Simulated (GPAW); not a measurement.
# Angle-resolved view of monolayer GeS, strain +4 %, part 2 of 2

Wanted: the bands by layer, the work function or ionisation potential, and valence spectra of monolayer GeS, strain +4 %.

GPAW 26.7.0; DFT, PBEsol, PAW datasets of GPAW, plane waves, scalar-relativistic.

So far, gap on the k-mesh (eV): step 2 (relaxing the atoms) 1.80.

### 3. Bands by layer

The main run: bands along the zone's path, the DOS and the planar potential.

Contents of run.py:

```python
import json
import numpy as np
from ase import Atoms
from ase.parallel import paropen
from gpaw import GPAW, PW, FermiDirac, Mixer, MixerDif, setup_paths

setup_paths.insert(0, '.')
atoms = Atoms(['Ge', 'S', 'S', 'Ge'],
              cell=[[3.79184, 0.0, 0.0], [0.0, 4.47096, 0.0], [0.0, 0.0, 17.68104]],
              scaled_positions=[[0.75, 0.63296, 0.570484], [0.25, 0.992753, 0.559359], [0.75, 0.492754, 0.440644], [0.25, 0.132961, 0.429519]],
              pbc=(True, True, True))
params = dict(mode=PW(420),
              xc='PBEsol',
              kpts={'size': (8, 6, 1), 'gamma': True},
              occupations=FermiDirac(0.02),
              nbands=-8,
              maxiter=200,
              txt='gs.txt',
              mixer=Mixer(0.05, 8, 80))
atoms.calc = calc = GPAW(**params)
atoms.get_potential_energy()
ef = calc.get_fermi_level()
nk, ns = len(calc.get_ibz_k_points()), calc.get_number_of_spins()
out = dict(free=atoms.get_potential_energy(force_consistent=True), ef=ef, nel=calc.get_number_of_electrons(), cell=atoms.cell[:], frac=atoms.get_scaled_positions(wrap=False),
           eig=[[calc.get_eigenvalues(k, s) for k in range(nk)] for s in range(ns)], forces=atoms.get_forces(apply_constraint=False))
out['v'] = calc.get_electrostatic_potential().mean(axis=(0, 1))
out['site_potential'] = calc.get_atomic_electrostatic_potentials()
dos = calc.dos(shift_fermi_level=False)
e = ef + np.arange(-30, 12, 0.05)
out['e'], out['dos'] = e - ef, dos.raw_dos(e, width=0.12)
kpts = [[0.5, 0.0, 0.0], [0.458333, 0.0, 0.0], [0.416667, 0.0, 0.0], [0.375, 0.0, 0.0], ..., [0.5, 0.041667, 0.0]]  # list cut here
bands = calc.fixed_density(kpts=kpts, symmetry='off', txt='bands.txt', convergence={'bands': -2})
out['band_e'] = [[bands.get_eigenvalues(k, s) for k in range(len(kpts))] for s in range(ns)]
bands.write('bands.gpw', mode='all')
with paropen('out.json', 'w') as f:
    json.dump(out, f, default=lambda a: a.tolist())
```

Command:

```
gpaw-setup -f PBEsol Ge > setup.log
gpaw-setup -f PBEsol S > setup.log
OMP_NUM_THREADS=1 mpirun -n 2 gpaw python run.py > run.log
```

Numbers of over 12 decimals in the logs are rounded to 6 here.

Log:

```text
__  _  _
 | _ |_)|_||  |
 |__||  | ||/\| - 26.7.0

units:  Angstrom and eV
cores:  2
OpenMP: True

Versions:

Paths:
        _gpaw.cpython-312-x86_64-linux-gnu.so

Git-hashes:

OMP_NUM_THREADS: 1

Environment variables:
  GPAW_CPUPY:          False
  GPAW_DEBUG:          False
  GPAW_MPI_BACKEND:    cgpaw
  GPAW_MPI_OPTIONS:    None
  GPAW_NO_C_EXTENSION: False
  GPAW_NO_GPU_MPI:     False
  GPAW_TRACE:          False
  GPAW_USE_GPUS:       False

Input parameters:
  mode=PW(ecut=420.0),
  kpts=MonkhorstPack(size=(8, 6, 1), gamma=True),
  maxiter=200,
  mixer=Pulay(name='pulay', nmaxold=8, beta=0.05, weight=80, sigma=0.015, g_ss=None),
  nbands=-8,
  occupations=Occupations(name='fermi-dirac', width=0.02, fixmagmom=False),
  xc=XC(name='PBEsol')

Diagonalizing LCAO Hamiltonian
Converting LCAO to pw mode
    .--------.
   /|        |
  / |        |
 *  |        |
 |  |        |
 |  |        |
 |  |        |
 |  |        |
 |  |        |
 |  |        |
 |  | S      |
 |  |     Ge |
 |  |        |
 |  |        |
 |  |    S   |
 |  Ge       |
 |  |        |
 |  |        |
 |  |        |
 |  |        |
 |  |        |
 |  |        |
 |  .--------.
 | /        /
 |/        /
 *--------*

Atoms  # Å, Bohr magnetons
|   | symbol |        x |        y |         z |    initial magnetic moments |
|---|--------|----------|----------|-----------|-----------------------------|
| 0 |     Ge | 2.843880 | 2.829939 | 10.086750 | ( 0.0000,  0.0000,  0.0000) |
| 1 |      S | 0.947960 | 4.438559 |  9.890049 | ( 0.0000,  0.0000,  0.0000) |
| 2 |      S | 2.843880 | 2.203083 |  7.791044 | ( 0.0000,  0.0000,  0.0000) |
| 3 |     Ge | 0.947960 | 0.594463 |  7.594343 | ( 0.0000,  0.0000,  0.0000) |

Unit cell  # Å
| periodic |        x |        y |         z |   lengths |    angles |
|----------|----------|----------|-----------|-----------|-----------|
|      yes | 3.791840 | 0.000000 |  0.000000 |  3.791840 | 90.000000 |
|      yes | 0.000000 | 4.470960 |  0.000000 |  4.470960 | 90.000000 |
|      yes | 0.000000 | 0.000000 | 17.681040 | 17.681040 | 90.000000 |

Number of symmetries: 1
Symmetry operations  # r_c * U_cc + t_c -> r_c
|   | kind |            matrix            |
|---|------|------------------------------|
| 0 |  E   |  1, 0, 0,  0, 1, 0,  0, 0, 1 |

BZ-sampling:
  Number of BZ points: 48
  Number of IBZ points: 26

  Monkhorst-Pack size: [8, 6, 1]
  Monkhorst-Pack shift: [0.0625, 0.083333, 0.0]

K-points  # in reciprocal-cell coordinates
|     |                                coordinates |     weight |
|-----|--------------------------------------------|------------|
|   0 | (  0.00000000,   0.00000000,   0.00000000) | 0.02083333 |
|   1 | (  0.00000000,   0.16666667,   0.00000000) | 0.04166667 |
|   2 | (  0.00000000,   0.33333333,   0.00000000) | 0.04166667 |
|   3 | (  0.00000000,   0.50000000,   0.00000000) | 0.02083333 |
|   4 | (  0.12500000,  -0.33333333,   0.00000000) | 0.04166667 |
|   5 | (  0.12500000,  -0.16666667,   0.00000000) | 0.04166667 |
|   6 | (  0.12500000,   0.00000000,   0.00000000) | 0.04166667 |
|   7 | (  0.12500000,   0.16666667,   0.00000000) | 0.04166667 |
|   8 | (  0.12500000,   0.33333333,   0.00000000) | 0.04166667 |
|   9 | (  0.12500000,   0.50000000,   0.00000000) | 0.04166667 |
| ... |                                            |            |
|  25 | (  0.50000000,   0.50000000,   0.00000000) | 0.02083333 |

Plane wave coefficients: 5877
Cutoff: 420.0 eV

Spin-components: 1 (collinear spins)
Bands:           18
Projectors:      20
Spin-degeneracy: 2
Datatype:        complex128

  Storage: CPU
  Wave functions: 43_977_024 bytes (21_988_512 per core)
  Projectors: 56_192_864 bytes (28_096_432 per core)

Parallelization:
  kpt:    2
  domain: 1
  band:   1

Density:
  Valence electrons: 20.0
  Components: 1
  Grid points: [18 24 84]
  Charge: 0.0  # |e|

Potential:
  Grid points: [18 24 84]

species:
  Ge:
    name:    Germanium
    Z:       32.0
    valence: 4
    core:    28
    charge:  0.0  # [|e|]
    compensation charges:
      type: gauss
      rc: 0.32  # [Å]
      lmax: 2
    cutoffs:
      filter: 1.77  # [Å]
      core: 3.42  # [Å]
    projectors
    | kind |    occ | energy [eV] | rcut [Å] |
    |------|--------|-------------|----------|
    |   4s |  2.000 |     -11.738 |    1.005 |
    |   4p |  2.000 |      -3.898 |    1.005 |
    |    s |        |      15.473 |    1.005 |
    |    p |        |      23.314 |    1.005 |
    |    d |        |       0.000 |    1.005 |

    Using partial waves for Ge as LCAO basis

  S:
    name:    Sulfur
    Z:       16.0
    valence: 6
    core:    10
    charge:  0.0  # [|e|]
    compensation charges:
      type: gauss
      rc: 0.24  # [Å]
      lmax: 2
    cutoffs:
      filter: 1.77  # [Å]
      core: 1.66  # [Å]
    projectors
    | kind |    occ | energy [eV] | rcut [Å] |
    |------|--------|-------------|----------|
    |   3s |  2.000 |     -17.192 |    0.974 |
    |   3p |  4.000 |      -6.978 |    0.979 |
    |    s |        |      10.020 |    0.974 |
    |    p |        |      20.234 |    0.979 |
    |    d |        |       0.000 |    0.900 |

    Using partial waves for S as LCAO basis

Reference energy: -135791.918536  # eV

eigensolver:
  PPCG
  Converge bands: occupied
  niter=2

density mixing:
  Pulay-Mixer
  Linear mixing parameters: 0.05
  Old densities: 8
  Fourier metric: weight=80, sigma=0.015

occupation numbers:
  Fermi-Dirac:
    width: 0.0200  # eV

poisson solver:
  ecut: 3360.0  # eV

xc functional:
  name: PBEsol with 2 nearest neighbor stencil

Initialization done in: 3.449 s

convergence criteria:
- Maximum [total energy] change in last 3 cyles: 0.0005 eV / valence electron
- Maximum integral of absolute [dens]ity change: 0.0001 electrons / valence electron
- Maximum integral of absolute [eigenst]ate change: 4e-08 eV^2 / valence electron
maximum number of iterations: 200

SCF iterations
|iter     |     time |      energy | eigst |  dens |
|---------|----------|-------------|-------|-------|
|iter:   1|          |  -19.720157 | -0.27 |       |
|iter:   2|          |  -19.643811 | -1.74 | -0.97 |
|iter:   3|          |  -19.343332 | -2.02 | -1.02 |
|iter:   4|          |  -19.335333 | -3.12 | -1.30 |
|iter:   5|          |  -19.313084 | -2.88 | -1.37 |
|iter:   6|          |  -19.314694 | -3.44 | -2.02 |
|iter:   7|          |  -19.310566c| -3.53 | -2.06 |
|iter:   8|          |  -19.310554c| -5.05 | -2.51 |
|iter:   9|          |  -19.310690c| -5.25 | -2.53 |
|iter:  10|          |  -19.310271c| -4.49 | -2.48 |
|iter:  11|          |  -19.310270c| -6.16 | -3.33 |
|iter:  12|          |  -19.310271c| -6.34 | -3.37 |
|iter:  13|          |  -19.310271c| -6.90 | -3.75 |
|iter:  14|          |  -19.310271c| -7.50c| -4.06c|

Converged in 14 steps
SCF loop duration: 29.483 s (2.106 s/step)
Energy contributions relative to reference atoms: (reference = -135791.918536)

Energy contributions:
  Kinetic:          19.955385
  Coulomb:         -21.971104
  Zero:              0.088507
  External:          0.000000
  Xc:              -17.383058
  Entropy:          -0.000000
  Spinorbit:         0.000000
  ----------------------------
  Free energy:     -19.310271
  Extrapolated:    -19.310271

dipole moment: (0.000237, 9.249466, 0.001103)  # |e|*Ang

Fermi level: -1.594
Eigenvalues  # (at kpt = [0.000, 0.000, 0.000])
| band index |      eig [eV] | occ [0-2] |
|------------|---------------|-----------|
|          0 |       -16.152 |     2.000 |
|        ... |               |           |
|          2 |        -9.924 |     2.000 |
|          3 |        -7.174 |     2.000 |
|          4 |        -6.280 |     2.000 |
|          5 |        -5.563 |     2.000 |
|          6 |        -5.408 |     2.000 |
|          7 |        -3.934 |     2.000 |
|          8 |        -3.529 |     2.000 |
|          9 |        -2.293 |     2.000 |
|         10 |        -0.159 |     0.000 |
|         11 |         0.189 |     0.000 |
|         12 |         0.821 |     0.000 |
|         13 |         1.776 |     0.000 |
|         14 |         2.351 |     0.000 |
|         15 |         3.061 |     0.000 |
|         16 |         3.218 |     0.000 |
|         17 |         3.737 |     0.000 |

Gap: 1.795 eV
Transition (v -> c):
  (s=0, k=0, n=9, [0.00, 0.00, 0.00]) -> (s=0, k=2, n=10, [0.00, 0.33, 0.00])
Direct/indirect transitions are different
Direct gap: 1.988 eV
Transition at: (s=0, k=2, n=9, [0.00, 0.33, 0.00])

Forces  # eV/Ang
|        x |        y |        z |
|----------|----------|----------|
|  0.00000 | -0.01960 |  0.00986 |  # Ge   0
| -0.00001 |  0.02593 |  0.02120 |  # S    1
| -0.00000 |  0.02594 | -0.02123 |  # S    2
| -0.00000 | -0.01963 | -0.00987 |  # Ge   3

Force computation time: 0.202  # s
```

Elapsed: 72 s, on 2 MPI ranks of Intel Xeon at 2.80GHz (Skylake/Cascade Lake), shared host.

Numbers from this step:

```yaml
fermi_energy: -1.594 eV
upper_vacuum_level_less_the_lowest_empty_level_kohn_sham_affinity: 3.460 eV
gap_on_the_path: 1.748 eV
```

A(k,E), total over k along the path and E. Zero: valence-band maximum.

Values in eV⁻¹, 12 rows by 16 columns, each cell a mean:
```
1.62 1.55 1.88 1.32 1.07 1.07 1.45 2.85 2.98 1.99 2.27 2.01 2.05 1.36 1.98 1.81
1.98 1.98 1.81 1.93 2.04 2.53 1.75 0.85 0.75 1.67 0.29 0.13 0.17 1.38 0.99 1.49
1.53 1.02 0.47 0.80 0.87 0.53 1.04 1.40 1.44 0.17 0.05 0.04 0.05 0.09 1.13 1.82
0.11 0.10 0.09 0.12 0.12 0.10 0.12 0.13 0.11 0.07 0.05 0.04 0.04 0.05 0.08 0.11
0.17 0.49 1.00 1.00 1.01 0.99 1.02 0.94 1.26 0.85 0.14 0.12 0.12 0.14 0.18 0.17
1.92 1.64 1.10 1.09 1.14 1.21 1.12 1.20 0.86 1.23 1.88 1.89 1.90 1.89 1.90 1.92
1.88 1.30 1.05 1.04 1.00 1.04 1.73 2.56 2.21 1.53 0.41 0.16 0.15 0.19 0.76 1.85
1.57 1.22 1.18 1.49 1.73 2.08 2.15 1.50 1.82 1.04 1.72 1.11 0.92 1.89 1.64 1.58
0.71 1.62 1.86 1.55 1.31 0.94 0.23 0.08 0.11 1.51 1.27 2.34 2.86 2.01 1.79 0.73
0.05 0.08 0.18 0.92 0.88 0.13 0.05 0.04 0.03 0.10 0.85 0.65 0.34 0.18 0.08 0.05
0.03 0.11 0.86 0.24 0.25 0.86 0.20 0.03 0.02 0.03 0.05 0.05 0.05 0.04 0.03 0.02
0.06 0.83 0.11 0.03 0.03 0.11 0.80 0.43 0.01 0.01 0.02 0.02 0.02 0.02 0.01 0.01
```
Columns: k along the path (Å⁻¹) from 0 to 3.06 (not evenly spaced); rows upwards: E (eV) from -7.00 to 4.06.

A(k,E), top over k along the path and E. Zero: valence-band maximum.

Ten even steps from '0' (0.00 eV⁻¹) to '9' (1.18 eV⁻¹), each cell a mean:
```
432122222221138987535553234854
244443211013564311353334510142
535423323444310003200000042015
331254445564233352000000004322
332100111002333310000000000244
000000000000000000000000000000
000000000000000000000000000000
000000111000000000000000000000
000244333432221132000000000000
456531000255324424643333445654
321112333200110000135555543223
111222222222221000000000000001
443110000001359977510000001455
001221000133452231154000145210
444113333334200023002545521244
001444323320000001300132244200
000000121000000000144444310000
000000232000000000000000000000
000002101200000000000000000000
000020000020000000000000000000
000200000002100000000000000000
002000000000120000000000000000
```
Columns: k along the path (Å⁻¹) from 0 to 3.06 (not evenly spaced); rows upwards: E (eV) from -7.00 to 4.06.

A(k,E), middle over k along the path and E. Zero: valence-band maximum.

Ten even steps from '_' (0.00 eV⁻¹) to '@' (1.45 eV⁻¹), each cell a mean:
```
::....__..::--::::::::____::==++==--::::====----..::::==::::
..::::--==--::....__..::----::::..__--==::::::--++..____--..
--::==::..----::::==--::..________--::____________==::__..--
::::..::--::::--==--==::........--::________________==--....
::::::..______________..::......______________________::--::
____________________________________________________________
____________________________________________________________
____________________________________________________________
______..::::::::::::....::::....--..________________________
::--==--..________..::--::::====::----::........::::::----::
::..______..........____....__________..::::::::::::......::
......................::::::..____________________________..
++++--..______________::==**@@@@**++++..____________..==++++
....::----........::++++====::--==....==--________==++::....
##**++::::==******++----::______::--____::==--====::..==**##
__..::++++==::::::--..____________::==____..--::--++**==..__
____________....____________________::++++++======..________
____________......__________________________________________
__________..______..________________________________________
________..__________..______________________________________
______..______________....__________________________________
____..__________________....________________________________
```
Columns: k along the path (Å⁻¹) from 0 to 3.06 (not evenly spaced); rows upwards: E (eV) from -7.00 to 4.06.

Peaks of A(k,E) at the labelled points: for each region the eleven nearest the zero at most, each over 6 % of that point's highest, and the highest may be left out; weight and spread sum the levels within three half widths or 0.3 eV, so near peaks share levels. Peaks of the spectral function, the first 40 of 76 rows:

```csv
point,weight on,E (eV),A (1/eV),weight near the peak,rms spread of levels (eV)
X,total,-3.22,6.406,2,0
X,total,-2.14,6.462,2,0
X,total,-0.94,6.426,2,0
X,total,2.06,6.445,2,0
X,total,2.98,6.447,2,0
X,total,4.12,6.428,2,0
X,top,-3.22,1.167,0.364,0
X,top,-2.14,1.29,0.398,0
X,top,-0.94,1.774,0.554,0
X,top,2.06,1.521,0.472,0
X,top,2.98,1.466,0.454,0
X,top,4.12,1.879,0.586,0
X,middle,-3.22,2.148,0.672,0
X,middle,-2.14,1.851,0.573,0
X,middle,-0.94,1.41,0.438,0
X,middle,2.06,1.208,0.375,0
X,middle,2.98,1.21,0.375,0
X,middle,4.12,1.139,0.354,0
Γ,total,-3.98,3.331,1,0
Γ,total,-3.26,4.271,2,0.078
Γ,total,-3.14,4.26,2,0.078
Γ,total,-1.64,3.42,1,0
Γ,total,-1.24,3.415,1,0
Γ,total,0,3.245,1,0
Γ,total,2.14,3.489,1,0
Γ,total,2.48,3.539,1,0
Γ,total,3.12,3.348,1,0
Γ,total,4.08,3.328,1,0
Γ,top,-3.98,0.961,0.294,0
Γ,top,-3.26,0.696,0.309,0.077
Γ,top,-3.14,0.648,0.309,0.077
Γ,top,-1.64,0.659,0.189,0
Γ,top,-1.24,0.802,0.237,0
Γ,top,0,1.096,0.34,0
Γ,top,2.14,1.045,0.311,0
Γ,top,2.48,0.643,0.17,0
Γ,top,3.12,0.728,0.218,0
Γ,top,4.08,0.616,0.182,0
Γ,middle,-3.98,0.919,0.277,0
Γ,middle,-3.26,1.328,0.608,0.077
```

From the valence-band maximum. Table of planar mean, electrostatic potential by z:

```csv
z (Å),"planar mean, electrostatic potential (eV)"
0,5.21
1,5.21
2,5.21
3,5.21
4,5.21
5,5.19
6,4.85
7,-1.35
8,-12.2
9,1.40
10,-17.6
11,2.52
12,5.07
13,5.20
14,5.21
15,5.21
16,5.21
17,5.21
```

The DOS has structure finer than the step of the table below, so its rows give means over 1 eV, whole bins alone (the curve runs from -15.1 to 5.2 eV). Peaks (eV: height): -7.7: 5.25, -3.6: 5.79, -2.4: 5.35, -0.9: 5.01, 2.6: 6.78, 3.8: 5.64, 4.9: 5.72.

The DOS by E, zero at the valence-band maximum; means over each step:

```csv
E (eV),DOS (states/eV/cell)
-14,0.404
-13,1.63
-12,1.97
-11,0
-10,0
-9,0
-8,2.03
-7,1.30
-6,0.519
-5,0.205
-4,2.46
-3,2.74
-2,2.74
-1,2.92
0,1.09
1,5.0e-5
2,1.45
3,3.49
4,3.65
```

Electrostatic potential energy averaged over the atom's compensation charge by atom:

```csv
atom,electrostatic potential energy averaged over the atom's compensation charge (eV)
Ge1,-116
S2,-189
S3,-189
Ge4,-116
```

States with weight above 0.08 nearest the zero at X of the zone, within the window kept, -7.3 to 4.2 eV (levels that the program groups as degenerate share a row):

```csv
E (eV),"weight, total","weight, top","weight, middle"
-3.23,2.00,0.36,0.67
-2.14,2.00,0.40,0.57
-0.94,2.00,0.55,0.44
2.05,2.00,0.47,0.38
2.97,2.00,0.45,0.38
4.12,2.00,0.59,0.35
```

States with weight above 0.08 nearest the zero at Γ of the zone, within the window kept, -7.3 to 4.2 eV (levels that the program groups as degenerate share a row):

```csv
E (eV),"weight, total","weight, top","weight, middle"
-3.99,1.00,0.29,0.28
-3.27,1.00,0.17,0.32
-3.12,1.00,0.14,0.29
-1.64,1.00,0.19,0.16
-1.24,1.00,0.24,0.14
0.00,1.00,0.34,0.23
2.13,1.00,0.31,0.17
2.48,1.00,0.17,0.29
3.11,1.00,0.22,0.21
4.07,1.00,0.18,0.27
```

States with weight above 0.08 nearest the zero at Y of the zone, within the window kept, -7.3 to 4.2 eV (levels that the program groups as degenerate share a row):

```csv
E (eV),"weight, total","weight, top","weight, middle"
-2.35,2.00,0.58,0.62
-2.22,2.00,0.31,0.49
-0.59,2.00,0.40,0.55
2.06,2.00,0.50,0.29
3.61,2.00,0.44,0.38
4.01,2.00,0.60,0.36
```

States with weight above 0.08 nearest the zero at S of the zone, within the window kept, -7.3 to 4.2 eV (levels that the program groups as degenerate share a row):

```csv
E (eV),"weight, total","weight, top","weight, middle"
-4.10,2.00,0.38,0.56
-3.47,2.00,0.45,0.44
-1.00,2.00,0.64,0.40
3.65,2.00,0.57,0.53
```

The largest force component on a free atom is 0.026 eV/Å, so the atoms are at rest for these settings too.

### 4. Summary of results

```yaml
ionisation_potential: 5.21 eV
electron_affinity_kohn_sham: 3.46 eV
```

**Reading.** The valence top of monolayer GeS, strain +4 % lies 5.21 eV below the vacuum and the lowest empty level 3.46 eV. The gap on the path is indirect, from Γ to a point between Γ and Y. The strain counts from the parent's lattice, not from this functional's own. Where the k-mesh misses a band edge that the path finds, ionisation potential and affinity are moved to the path's edges (step: bands). The affinity uses the Kohn–Sham gap, which is too small, so the true affinity is lower and the true ionisation potential usually higher.

[Logs are printed without paths, hosts, clocks, repeated set-up lines and the standing remarks that a program may print on its own settings, such as how far it seeks lower states.]

[Hosts, paths, dates, database ids (printed as entryN), source tags and the programs' standing remarks are cut or masked in the printed files.]

[Maps of the electrostatic potential energy from the unnamed code leave out the sawtooth potential of an applied field or a dipole correction, so their vacuum need not be flat; work functions include it.]
